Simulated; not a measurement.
# Angle-resolved view of monolayer SnO

Wanted: the bands by layer, the work function or ionisation potential, and valence spectra of monolayer SnO.

Program: an electronic-structure code. Level of theory: DFT, PBEsol, plane-wave PAW, default files, scalar-relativistic, in the first sound run; inputs show where later runs differ. Results are calculated unless marked as measured.

## Step 1: The structure

The cell holds 4 atoms: 2 Sn and 2 O. Cell: a = 3.799 Å, b = 3.799 Å, c = 17.736 Å, α = 90.0°, β = 90.0°, γ = 82.3°. It derives from SnO. How the cell was made: sheets cut from a layered crystal; 1 sheet. Regions: L1, 1 atom (1 Sn); L2, 2 atoms (2 O); L3, 1 atom (1 Sn). Vacuum lies along c.

## Step 2: Relaxing the atoms

The cut or typed positions aren't at rest, and spectra shift with geometry, so the relaxation comes first. A dispersion term is on.

Contents of input.yaml:

```yaml
crystal:
  lattice:
    - [3.798631332, 0.0, 0.0]
    - [0.507972433, 3.764513781, 0.0]
    - [0.0, 0.0, 17.73552]
  atoms:
    - { symbol: Sn, position: [0.0, 0.0, 0.577119814] }
    - { symbol: O, position: [0.93, 0.57, 0.501880971] }
    - { symbol: O, position: [0.57, 0.93, 0.501880971] }
    - { symbol: Sn, position: [0.559, 0.559, 0.422880186] }
kpoints:
  mp_grid: { grid: [6, 6, 1] }
scf:
  occupations: { method: fermi_dirac, width: 0.02 }
  n_extra_bands: 8
hamiltonian:
  xc: pbesol
  pseudopotentials: { kind: paw }
  dispersion: d3bj
output:
  forces: true
  write_potential: true
  volumetric_format: []
relax:
  f_tol: 0.03
  max_steps: 45
```

Launch:

```sh
> dft run input.yaml --threads 4 --pin off --max-ram 10240MiB --backend cpu --events-out ev --progress --plain --runs-dir out
```

Numbers of over 12 decimals in the logs are rounded to 6 here.

Output:

```text
scf.n_extra_bands = 8 over 20 filled bands (N_el = 40.0): the run solves 28 bands
Engine: dft, aarch64-unknown-linux-gnu
Pseudopotentials: kind: paw
Pseudopotential: Sn, paw, valence charge 14, recommended cutoff 420 eV (normal), Sn.paw
Pseudopotential: O, paw, valence charge 6, recommended cutoff 420 eV (normal), O.paw
Functional definition: PBEsol
  exchange = pbesol_x
  correlation = pbesol_c
Crystal: 4 atoms, lattice volume = 253.618 Å³
Basis set: ecut = 420 eV, 4975 PW (Γ), exchange–correlation on 54×54×240 points (8 copies of the dense FFT grid, shifted against one another)
Bands: 28, of which v1, the nominal top of the filled ones, is band 20 counted from 1 (19 counted from 0)
Symmetry: 2 space group operations
Space group: Cm (ITA 8), of the structure as read, at distance tolerance 6.3e-5 Å
k-points: 13 of 36 (time reversal used)
Non-local potential: Sn, projectors of the file, l = 0: 2, l = 1: 2, l = 2: 2, l = 3: 2
Non-local potential: O, projectors of the file, l = 0: 2, l = 1: 2, l = 2: 1
PAW form: soft (Blöchl's): semilocal exchange-correlation on the pseudo side does not see the compensation charge
PAW frozen core: Sn, regenerated for the run's functional, and the local potential with it (the file was generated under x = pbe(κ = 0.804, μ = 0.219515), c = pbe(β = 0.066725))
PAW frozen core: O, regenerated for the run's functional, and the local potential with it (the file was generated under x = pbe(κ = 0.804, μ = 0.219515), c = pbe(β = 0.066725))
PAW one-centre angular grid: Sn, 590 points (default); XC on 64 Gauss nodes
PAW one-centre angular grid: O, 110 points (default); XC on 64 Gauss nodes
Initial density: superposition of atomic densities (neutral atoms: chi_scale 0, normalization atom), corrected by the library's trained network
Initial wavefunctions: pseudopotential atomic-orbital guess
Functional: x = pbesol(κ = 0.804, μ = 0.123457), c = pbesol(β = 0.046)
SCF iter   1: F=—  HF=-13017.725603 eV  |F-HF|=—  |Δ(HF+E_count)|=         —  Δρ=6.68e-3  dr2=5.49e-2  ethr=1.77e-3  ⟨swp⟩=7.0  Hψ=1856  notcnv=0  defer=1
preconditioner: auto → LDOS  [metal: Δε(μ)=0.034 eV  Ē_g=18.027 eV  σ=0.020 eV  W_gap=0.36  n_scr=38 (ndim 8)  ℏωp=14.7 eV  f_vac=0.633  D(μ)=1.79/eV (n_scr^D=6)  β→1.0]
SCF iter   2: F=—  HF=-13017.719519 eV  |F-HF|=—  |Δ(HF+E_count)|=   6.08e-3  Δρ=4.44e-3  dr2=4.10e-2  ethr=1.37e-4  ⟨swp⟩=3.0  Hψ=857  notcnv=0  defer=32
SCF iter   3: F=—  HF=-13017.712555 eV  |F-HF|=—  |Δ(HF+E_count)|=   6.96e-3  Δρ=6.95e-4  dr2=1.27e-3  ethr=1.02e-4  ⟨swp⟩=2.0  Hψ=509  notcnv=0  defer=32
SCF iter   4: F=—  HF=-13017.712696 eV  |F-HF|=—  |Δ(HF+E_count)|=   1.41e-4  Δρ=1.34e-4  dr2=4.07e-5  ethr=3.17e-6  ⟨swp⟩=2.5  Hψ=504  notcnv=0  defer=32
iter 5 did not close the SCF: its close was put off for the readings that it lacked (scf_convergence_deferred on its scf_iter line)
SCF iter   5: F=-13017.712718 eV  HF=-13017.712725 eV  |F-HF|=6.58e-6  |Δ(HF+E_count)|=   2.86e-5  Δρ=5.90e-5  dr2=1.22e-5  ethr=1.02e-7  ⟨swp⟩=2.0  Hψ=631  notcnv=0  defer=32
SCF iter   6: F=-13017.712726 eV  HF=-13017.712725 eV  |F-HF|=8.84e-7  |Δ(HF+E_count)|=   3.79e-7  Δρ=1.14e-5  dr2=5.05e-7  ethr=3.04e-8  ⟨swp⟩=9.7  Hψ=2689  notcnv=0
SCF 1 converged in 6 iterations: F = -13017.712726 eV  dr2 = 5.05e-7
  greatest PAW one-centre occupation: 0.993 electrons in one spin orbital (limit 2), on the Sn atom at site 0 (counted from 0), in its partial waves of l = 2
relax step   1: F+E_penalty+E_count = -13017.71272590 eV  Δ(F+E_penalty+E_count) = +0.000e0 eV  max|allowed force component| = 7.015e0 eV/Å  Δτ_max = 0.0000 Å  (6 SCF iters, dr2 threshold 2.25e-5 eV, accepted)
Initial density: handed on by an earlier stage of this run
Initial wavefunctions: those handed on with the density
iter 1 solved again at ethr=9.89e-4 eV; its pass at ethr=3.10e-3 eV (dr2=3.95e-1 eV) is discarded
SCF iter   1: F=—  HF=-13020.650854 eV  |F-HF|=—  |Δ(HF+E_count)|=         —  Δρ=1.29e-2  dr2=3.96e-1  ethr=9.89e-4  ⟨swp⟩=1.2  Hψ=2005  notcnv=0  defer=15
preconditioner: auto → Resta (q_TF=auto, 2.005 Å⁻¹)  ε∞=1.6  [insulator: Δε(μ)=2.392 eV  Ē_g=18.603 eV  σ=0.020 eV  W_gap=1.00  n_scr=38 (ndim 8)  ℏωp=14.7 eV  f_vac=0.654  D(μ)=0.00/eV (n_scr^D=0)  ε∞_Penn≈1.6  vacuum switching on, ρ_ref=2.5e-2 e/Å³]
SCF iter   2: F=—  HF=-13020.538248 eV  |F-HF|=—  |Δ(HF+E_count)|=   1.13e-1  Δρ=5.52e-3  dr2=6.90e-2  ethr=9.89e-4  ⟨swp⟩=2.5  Hψ=502  notcnv=0  defer=15
SCF iter   3: F=—  HF=-13020.530598 eV  |F-HF|=—  |Δ(HF+E_count)|=   7.65e-3  Δρ=3.78e-3  dr2=3.38e-2  ethr=1.72e-4  ⟨swp⟩=3.4  Hψ=685  notcnv=0  defer=38
SCF iter   4: F=—  HF=-13020.524899 eV  |F-HF|=—  |Δ(HF+E_count)|=   5.70e-3  Δρ=1.28e-3  dr2=2.17e-3  ethr=8.46e-5  ⟨swp⟩=2.2  Hψ=543  notcnv=0  defer=38
SCF iter   5: F=—  HF=-13020.524894 eV  |F-HF|=—  |Δ(HF+E_count)|=   5.06e-6  Δρ=3.75e-4  dr2=3.69e-4  ethr=5.43e-6  ⟨swp⟩=2.0  Hψ=507  notcnv=0  defer=38
SCF iter   6: F=-13020.524899 eV  HF=-13020.524894 eV  |F-HF|=5.19e-6  |Δ(HF+E_count)|=   6.05e-7  Δρ=9.00e-5  dr2=1.45e-5  ethr=2.50e-7  ⟨swp⟩=11.5  Hψ=3234  notcnv=0
SCF 2 converged in 6 iterations: F = -13020.524899 eV  dr2 = 1.45e-5
  greatest PAW one-centre occupation: 0.994 electrons in one spin orbital (limit 2), on the Sn atom at site 0 (counted from 0), in its partial waves of l = 2
relax step   2: F+E_penalty+E_count = -13020.52489889 eV  Δ(F+E_penalty+E_count) = -2.812e0 eV  max|allowed force component| = 2.838e0 eV/Å  Δτ_max = 0.1906 Å  (6 SCF iters, dr2 threshold 1.00e-4 eV, accepted)
iter 1 solved again at ethr=1.08e-3 eV; its pass at ethr=3.10e-3 eV (dr2=4.31e-1 eV) is discarded
SCF iter   1: F=—  HF=-13021.304254 eV  |F-HF|=—  |Δ(HF+E_count)|=         —  Δρ=1.07e-2  dr2=4.33e-1  ethr=1.08e-3  ⟨swp⟩=1.2  Hψ=1817  notcnv=0  defer=26
preconditioner: auto → Resta (q_TF=auto, 2.005 Å⁻¹)  ε∞=1.6  [insulator: Δε(μ)=2.584 eV  Ē_g=18.778 eV  σ=0.020 eV  W_gap=1.00  n_scr=38 (ndim 8)  ℏωp=14.7 eV  f_vac=0.660  D(μ)=0.00/eV (n_scr^D=0)  ε∞_Penn≈1.6  vacuum switching on, ρ_ref=2.6e-2 e/Å³]
SCF iter   2: F=—  HF=-13021.168679 eV  |F-HF|=—  |Δ(HF+E_count)|=   1.36e-1  Δρ=4.91e-3  dr2=4.67e-2  ethr=1.08e-3  ⟨swp⟩=2.8  Hψ=519  notcnv=0  defer=26
SCF iter   3: F=—  HF=-13021.156881 eV  |F-HF|=—  |Δ(HF+E_count)|=   1.18e-2  Δρ=2.03e-3  dr2=8.17e-3  ethr=1.17e-4  ⟨swp⟩=3.3  Hψ=702  notcnv=0  defer=34
SCF iter   4: F=—  HF=-13021.155279 eV  |F-HF|=—  |Δ(HF+E_count)|=   1.60e-3  Δρ=5.46e-4  dr2=4.06e-4  ethr=2.04e-5  ⟨swp⟩=2.2  Hψ=546  notcnv=0  defer=34
SCF iter   5: F=—  HF=-13021.155289 eV  |F-HF|=—  |Δ(HF+E_count)|=   9.91e-6  Δρ=1.83e-4  dr2=6.55e-5  ethr=2.50e-7  ⟨swp⟩=11.4  Hψ=3414  notcnv=0
SCF iter   6: F=-13021.155269 eV  HF=-13021.155288 eV  |F-HF|=1.90e-5  |Δ(HF+E_count)|=   3.48e-7  Δρ=9.67e-5  dr2=2.60e-5  ethr=1.64e-7  ⟨swp⟩=13.1  Hψ=3376  notcnv=0
SCF 3 converged in 6 iterations: F = -13021.155269 eV  dr2 = 2.60e-5
  greatest PAW one-centre occupation: 0.994 electrons in one spin orbital (limit 2), on the Sn atom at site 3 (counted from 0), in its partial waves of l = 2
relax step   3: F+E_penalty+E_count = -13021.15526917 eV  Δ(F+E_penalty+E_count) = -6.304e-1 eV  max|allowed force component| = 7.823e-1 eV/Å  Δτ_max = 0.1949 Å  (6 SCF iters, dr2 threshold 1.00e-4 eV, accepted)
[...]
relax step   4: F+E_penalty+E_count = -13021.22195044 eV  Δ(F+E_penalty+E_count) = -6.668e-2 eV  max|allowed force component| = 1.551e-2 eV/Å  Δτ_max = 0.1146 Å  (6 SCF iters, dr2 threshold 4.65e-5 eV, accepted)
iter 1 solved again at ethr=5.64e-9 eV; its pass at ethr=3.10e-3 eV (dr2=2.26e-6 eV) is discarded
SCF iter   1: F=—  HF=-13021.221983 eV  |F-HF|=—  |Δ(HF+E_count)|=         —  Δρ=3.60e-5  dr2=2.25e-6  ethr=5.64e-9  ⟨swp⟩=1.1  Hψ=1041  notcnv=0  defer=33
preconditioner: auto → Resta (q_TF=auto, 2.005 Å⁻¹)  ε∞=1.6  [insulator: Δε(μ)=2.539 eV  Ē_g=18.758 eV  σ=0.020 eV  W_gap=1.00  n_scr=38 (ndim 8)  ℏωp=14.7 eV  f_vac=0.657  D(μ)=0.00/eV (n_scr^D=0)  ε∞_Penn≈1.6  vacuum switching on, ρ_ref=2.6e-2 e/Å³]
SCF iter   2: F=—  HF=-13021.221951 eV  |F-HF|=—  |Δ(HF+E_count)|=   3.18e-5  Δρ=2.21e-5  dr2=1.08e-6  ethr=5.63e-9  ⟨swp⟩=2.0  Hψ=450  notcnv=0  defer=33
SCF iter   3: F=—  HF=-13021.221951 eV  |F-HF|=—  |Δ(HF+E_count)|=   3.96e-8  Δρ=1.15e-5  dr2=2.12e-7  ethr=2.70e-9  ⟨swp⟩=2.0  Hψ=423  notcnv=0  defer=33
SCF iter   4: F=-13021.221951 eV  HF=-13021.221951 eV  |F-HF|=1.34e-9  |Δ(HF+E_count)|=   8.34e-8  Δρ=4.29e-6  dr2=3.54e-8  ethr=2.50e-10  ⟨swp⟩=9.8  Hψ=2363  notcnv=0
SCF 5 converged in 4 iterations: F = -13021.221951 eV  dr2 = 3.54e-8
relax step   5: F+E_penalty+E_count = -13021.22195136 eV  Δ(F+E_penalty+E_count) = -9.232e-7 eV  max|allowed force component| = 1.569e-2 eV/Å  Δτ_max = 0.0000 Å  (4 SCF iters, accepted)
NSCF: frozen V_eff on 13 k-points
the band table was solved once a step of the walk had ended and its energy, with any forces and stress, was formed, with the checks that follow a solve (2269 applications of the Hamiltonian). They found nothing against the state; the energy, forces and stress were not computed again (output.eigenvalues in the input reference)
WARN: The output density's exchange-correlation potential varies sharply where the density is thin. Do not read a vacuum level from v_tot or v_xc, or from such a field of the output density. On a cell that repeats whose density bears no net charge and no dipole along the vacuum's axis use v_es (v_loc + v_h of the components); under efield.dipole_correction with no amplitude use v_es + v_field, which holds any externa [...]
SCF converged after 4 iterations
Free energy (F): -13021.221951 eV
Harris-Foulkes:  -13021.221951 eV  (|F-HF|=1.34e-9)
Internal energy: -13021.221951 eV  (E = F + TS)
E sigma→0 (E₀):  -13021.221951 eV
Fermi energy:    -0.214174 eV
--- Per-component energies (eV) ---
  E_band       = -588.570571
  E_kinetic    = 723.139234
  E_local      = -21130.532864  (includes V_loc(G=0)·N_el)
  E_nonlocal   = 36.071242
  E_hartree    = 10470.620097
  E_xc         = -903.917384
  E_vxc        = -380.131805  (∫ρ·V_xc dr)
  E_paw        = -8433.516891  (= ΣΔE_a)
  E_vpaw       = -778.357820  (= ΣTr[D̂ρ^β])
  E_aug_tail   = 0.004787  (compensation charges beyond the density's cutoff)
  E_ewald      = 6216.711591
  E_disp       = -0.442020  (pairwise vdW)
  E_core_change = 0.640255  (= ΣΔE_core)
  E_smearing   = -0.000000  (= −TS)
  E_closure    = 0.000000  (closes the sum)
  Σ components = -13021.221951   (vs F -13021.221951, Δ=0.00e0)
--- Forces (eV/Å), atoms counted from 1 ---
  atom   1  Sn    -0.00833622    -0.00728691     0.00186303
  atom   2  O      0.00884944     0.01115225     0.00690829
  atom   3  O      0.01223548     0.00727862     0.00690829
  atom   4  Sn    -0.01277157    -0.01116396    -0.01569841
  max |Σ_I F_I| component: 2.29e-5 eV/Å
--- Band table (eV; the first three rows and the last of 13) ---
  k-point 0: bands = [... 16 lower, -4.1467, -3.6347, -2.2919, -1.6215, 1.3704, 1.6284, 3.7439, 3.8091, ... 4 higher]
  k-point 1: bands = [... 16 lower, -4.0234, -3.8785, -2.5770, -1.5845, 2.0039, 2.1677, 2.9805, 4.0942, ... 4 higher]
  k-point 2: bands = [... 16 lower, -4.5967, -4.0191, -2.7416, -1.6198, 1.8917, 2.2383, 3.2919, 3.8632, ... 4 higher]
  k-point 12: bands = [... 16 lower, -3.1197, -2.6057, -1.9539, -1.8689, 1.4363, 1.6360, 3.5180, 3.9450, ... 4 higher]
--- Relaxed structure (5 steps of the walk, 5 accepted, 0 SCFs on fresh bases) ---
  F+E_penalty+E_count = -13021.22195136 eV   max|allowed force component| = 1.569e-2 eV/Å
  atoms:
    - { symbol: Sn, position: [0.015004, 0.015004, 0.566943] }
    - { symbol: O, position: [1.014401, 0.514294, 0.500926] }
    - { symbol: O, position: [0.514294, 1.014401, 0.500926] }
    - { symbol: Sn, position: [0.515301, 0.515301, 0.434968] }
```

Wall time 11 s (4 threads of Arm Neoverse V1, shared host); peak memory 0.51 GiB.

Step by step:

```
step  energy less that of the first step (eV)  largest force component (eV/Å)
   1                                   0.0000                          7.0147
   2                                  -2.8122                          2.8375
   3                                  -3.4425                          0.7823
   4                                  -3.5092                          0.0155
   5                                  -3.5092                          0.0157
```

The run keeps the 2 symmetry operations that it works with, so distortions that break them were not tested.

The atoms that moved most (Å):

```
atom      dx      dy      dz  length
  O2   0.292  -0.210  -0.017   0.360
  O3  -0.169   0.318  -0.017   0.360
 Sn4  -0.188  -0.165   0.214   0.329
 Sn1   0.065   0.056  -0.180   0.200
```

Final coordinates:

```xyz
4
Lattice="3.7986 0.0000 0.0000 0.5080 3.7645 0.0000 0.0000 0.0000 17.7355" Properties=species:S:1:pos:R:3
Sn    0.0646    0.0565   10.0550
O     4.1146    1.9361    8.8842
O     2.4689    3.8187    8.8842
Sn    2.2192    1.9399    7.7144
```

Numbers from this step:

```
free energy                                                         : -13021.2220 eV
Fermi energy                                                        : -0.2142 eV
symmetry operations                                                 : 2
gap on the k-mesh                                                   : 2.538 eV
ionisation potential, upper face                                    : 5.408 eV
upper vacuum level less the lowest empty level (Kohn–Sham affinity) : 2.869 eV
ionisation potential, lower face                                    : 5.408 eV
```

The relaxation ends 877 meV an atom lower, with a largest force component of 0.016 eV/Å.

## Step 3: Layer-resolved bands, DOS and potential

The main run: bands along the zone's path, the projected DOS and the planar potential.

Contents of input.yaml:

```yaml
crystal:
  lattice:
    - [3.7986313322, 0.0, 0.0]
    - [0.507972433, 3.7645137808, 0.0]
    - [0.0, 0.0, 17.73552]
  atoms:
    - { symbol: Sn, position: [0.0150038108, 0.0150038108, 0.5669429412] }
    - { symbol: O, position: [1.0144012226, 0.5142943288, 0.5009255109] }
    - { symbol: O, position: [0.5142943288, 1.0144012226, 0.5009255109] }
    - { symbol: Sn, position: [0.5153006378, 0.5153006378, 0.4349679789] }
kpoints:
  mp_grid: { grid: [8, 8, 1] }
scf:
  occupations: { method: fermi_dirac, width: 0.02 }
  n_extra_bands: 8
hamiltonian:
  xc: pbesol
  pseudopotentials: { kind: paw }
output:
  forces: true
  write_potential: true
  volumetric_format: []
  efg: { contact_densities: true }
  dos:
    projected: true
    de: 0.05
    e_range: [-30, 12]
    method: { smearing: { sigma: 0.12, scheme: gaussian } }
  eigenstates:
    kpoints:
      - [0.5, 0.0, 0.0]
      - [0.45833333, 0.0, 0.0]
      - [0.41666667, 0.0, 0.0]
      - [0.375, 0.0, 0.0]
      - [0.33333333, 0.0, 0.0]
      - [0.29166667, 0.0, 0.0]
      # [... 38 more points ...]
      - [0.05555556, -0.05555556, 0.0]
      - [0.02777778, -0.02777778, 0.0]
    e_range: [-8.0, 6.0]
    unfold:
      supercell_matrix: [[1, 0, 0], [0, 1, 0], [0, 0, 1]]
      layers:
        axis: 3
        edges: [0.209432, 0.451457, 0.467125, 0.534786, 0.549613, 0.792479]
```

Output:

```text
[...]
Sn: output.efg is read without spin–orbit coupling, which moves field gradients at and beside such atoms by some per cent and up to a factor of two; PAW files take it under magnetization.noncollinear and magnetization.spin_orbit
[...]
Crystal: 4 atoms, lattice volume = 253.618 Å³
Basis set: ecut = 420 eV, 4975 PW (Γ), exchange–correlation on 54×54×240 points (8 copies of the dense FFT grid, shifted against one another)
Bands: 28, of which v1, the nominal top of the filled ones, is band 20 counted from 1 (19 counted from 0)
Symmetry: 2 space group operations
[...]
k-points: 21 of 64 (time reversal used)
[...]
SCF iter   1: F=—  HF=-13020.811058 eV  |F-HF|=—  |Δ(HF+E_count)|=         —  Δρ=8.31e-3  dr2=1.72e-1  ethr=1.77e-3  ⟨swp⟩=7.5  Hψ=3038  notcnv=0
[...]
SCF iter   8: F=-13020.779828 eV  HF=-13020.779828 eV  |F-HF|=2.10e-9  |Δ(HF+E_count)|=   2.19e-7  Δρ=1.57e-6  dr2=1.83e-8  ethr=1.51e-10  ⟨swp⟩=11.4  Hψ=4377  notcnv=0
SCF 1 converged in 8 iterations: F = -13020.779828 eV  dr2 = 1.83e-8
[...]
NSCF: frozen V_eff on 46 k-points
SCF converged after 8 iterations
an eigenvalue changed by more than its tolerance at an iteration that met the thresholds in force, so the SCF went on 1 time: the last check found none over its tolerance
Free energy (F): -13020.779828 eV
[...]
Internal energy: -13020.779828 eV  (E = F + TS)
E sigma→0 (E₀):  -13020.779828 eV
Fermi energy:    -0.162792 eV
[...]
--- Forces (eV/Å), atoms counted from 1 ---
  atom   1  Sn    -0.00831471    -0.00726811     0.02718088
  atom   2  O      0.00886383     0.01117886     0.00689043
  atom   3  O      0.01226378     0.00728932     0.00689043
  atom   4  Sn    -0.01281288    -0.01120007    -0.04100754
  max |Σ_I F_I| component: 4.58e-5 eV/Å
--- PAW observables at the nuclei: V_zz in 10²¹ V/m², potentials from the cell's mean, atoms counted from 1 ---
  atom   1  Sn V_zz =   -18.883527   η = 0.3528   by run symmetry: allowed
            electrostatic potential = -8161.180369 V   contact ρ = 1234646.733705 e/Å³
  atom   2  O  V_zz =    -4.724515   η = 0.6476   by run symmetry: allowed
            electrostatic potential = -613.485187 V   contact ρ = 2145.689348 e/Å³
  atom   3  O  V_zz =    -4.724515   η = 0.6476   by run symmetry: allowed
            electrostatic potential = -613.485187 V   contact ρ = 2145.689348 e/Å³
  atom   4  Sn V_zz =   -18.879500   η = 0.3529   by run symmetry: allowed
            electrostatic potential = -8161.185576 V   contact ρ = 1234646.692195 e/Å³
--- Band table (eV; the first three rows and the last of 21) ---
  k-point 0: bands = [... 16 lower, -4.1467, -3.6347, -2.2919, -1.6214, 1.3704, 1.6284, 3.7495, 3.8091, ... 4 higher]
  k-point 1: bands = [... 16 lower, -4.0727, -3.7746, -2.4670, -1.5978, 1.7477, 1.9550, 3.2921, 3.9628, ... 4 higher]
  k-point 2: bands = [... 16 lower, -4.2050, -3.9099, -2.7710, -1.5715, 2.3491, 2.5072, 2.6420, 3.8135, ... 4 higher]
  k-point 20: bands = [... 16 lower, -3.1196, -2.6057, -1.9539, -1.8688, 1.4363, 1.6360, 3.5181, 3.9450, ... 4 higher]
```

Elapsed: 15 s, on 4 threads; peak memory 0.63 GiB.

Reading the cycles: dr2 is the Hartree energy of the density residual (eV), the measure of convergence; HF is the Harris–Foulkes estimate of the energy, which meets the free energy F at convergence.

Numbers from this step:

```yaml
free_energy: -13020.7798 eV
fermi_energy: -0.1628 eV
gap_on_the_k_mesh: 2.579 eV
zero_of_energy: valence-band maximum
share_of_occupied_states_in_no_projected_shell: 0.0032 of the occupied states in the window
ionisation_potential_upper_face: 5.365 eV
upper_vacuum_level_less_the_lowest_empty_level_kohn_sham_affinity: 2.870 eV
ionisation_potential_lower_face: 5.365 eV
gap_on_the_path: 2.495 eV
```

A(k,E), total over k along the path and E. Zero: valence-band maximum.

Ten even steps from '0' (0.02 eV⁻¹) to '9' (4.43 eV⁻¹), each cell a mean:
```
112765332146523113310212499333
553267667987454333310143366766
013211444342543333355424400145
000322000016542000000135541200
002573000053222200000220037200
554104544510002454443100121453
100000122000000012223322100012
000000000000000000000000000000
000000000000000000000000000000
000000000000000000000000000000
000000000000000000000011111000
233222333333454345543321112233
331012333322224653344100000133
002220000000132013444643223200
000111233223200221011253333233
013454333443112000000002112333
533100000000353100000001531000
652000232102200233332232132333
234454212531000123334420034211
001555555342223100000013533455
012000000013200000000002000000
520000000000200000000020000000
```
Columns: k along the path (Å⁻¹) from 0 to 3.19 (not evenly spaced); rows upwards: E (eV) from -6.42 to 6.37.

(Part 1 of 3 ends here.)

[Logs are printed without paths, hosts, clocks, repeated set-up lines and the standing remarks that a program may print on its own settings, such as how far it seeks lower states.]

[Hosts, paths, dates, database ids (printed as entryN), source tags and the programs' standing remarks are cut or masked in the printed files.]

[Maps of the electrostatic potential energy from the program leave out the sawtooth potential of an applied field or a dipole correction, so their vacuum need not be flat; work functions include it.]
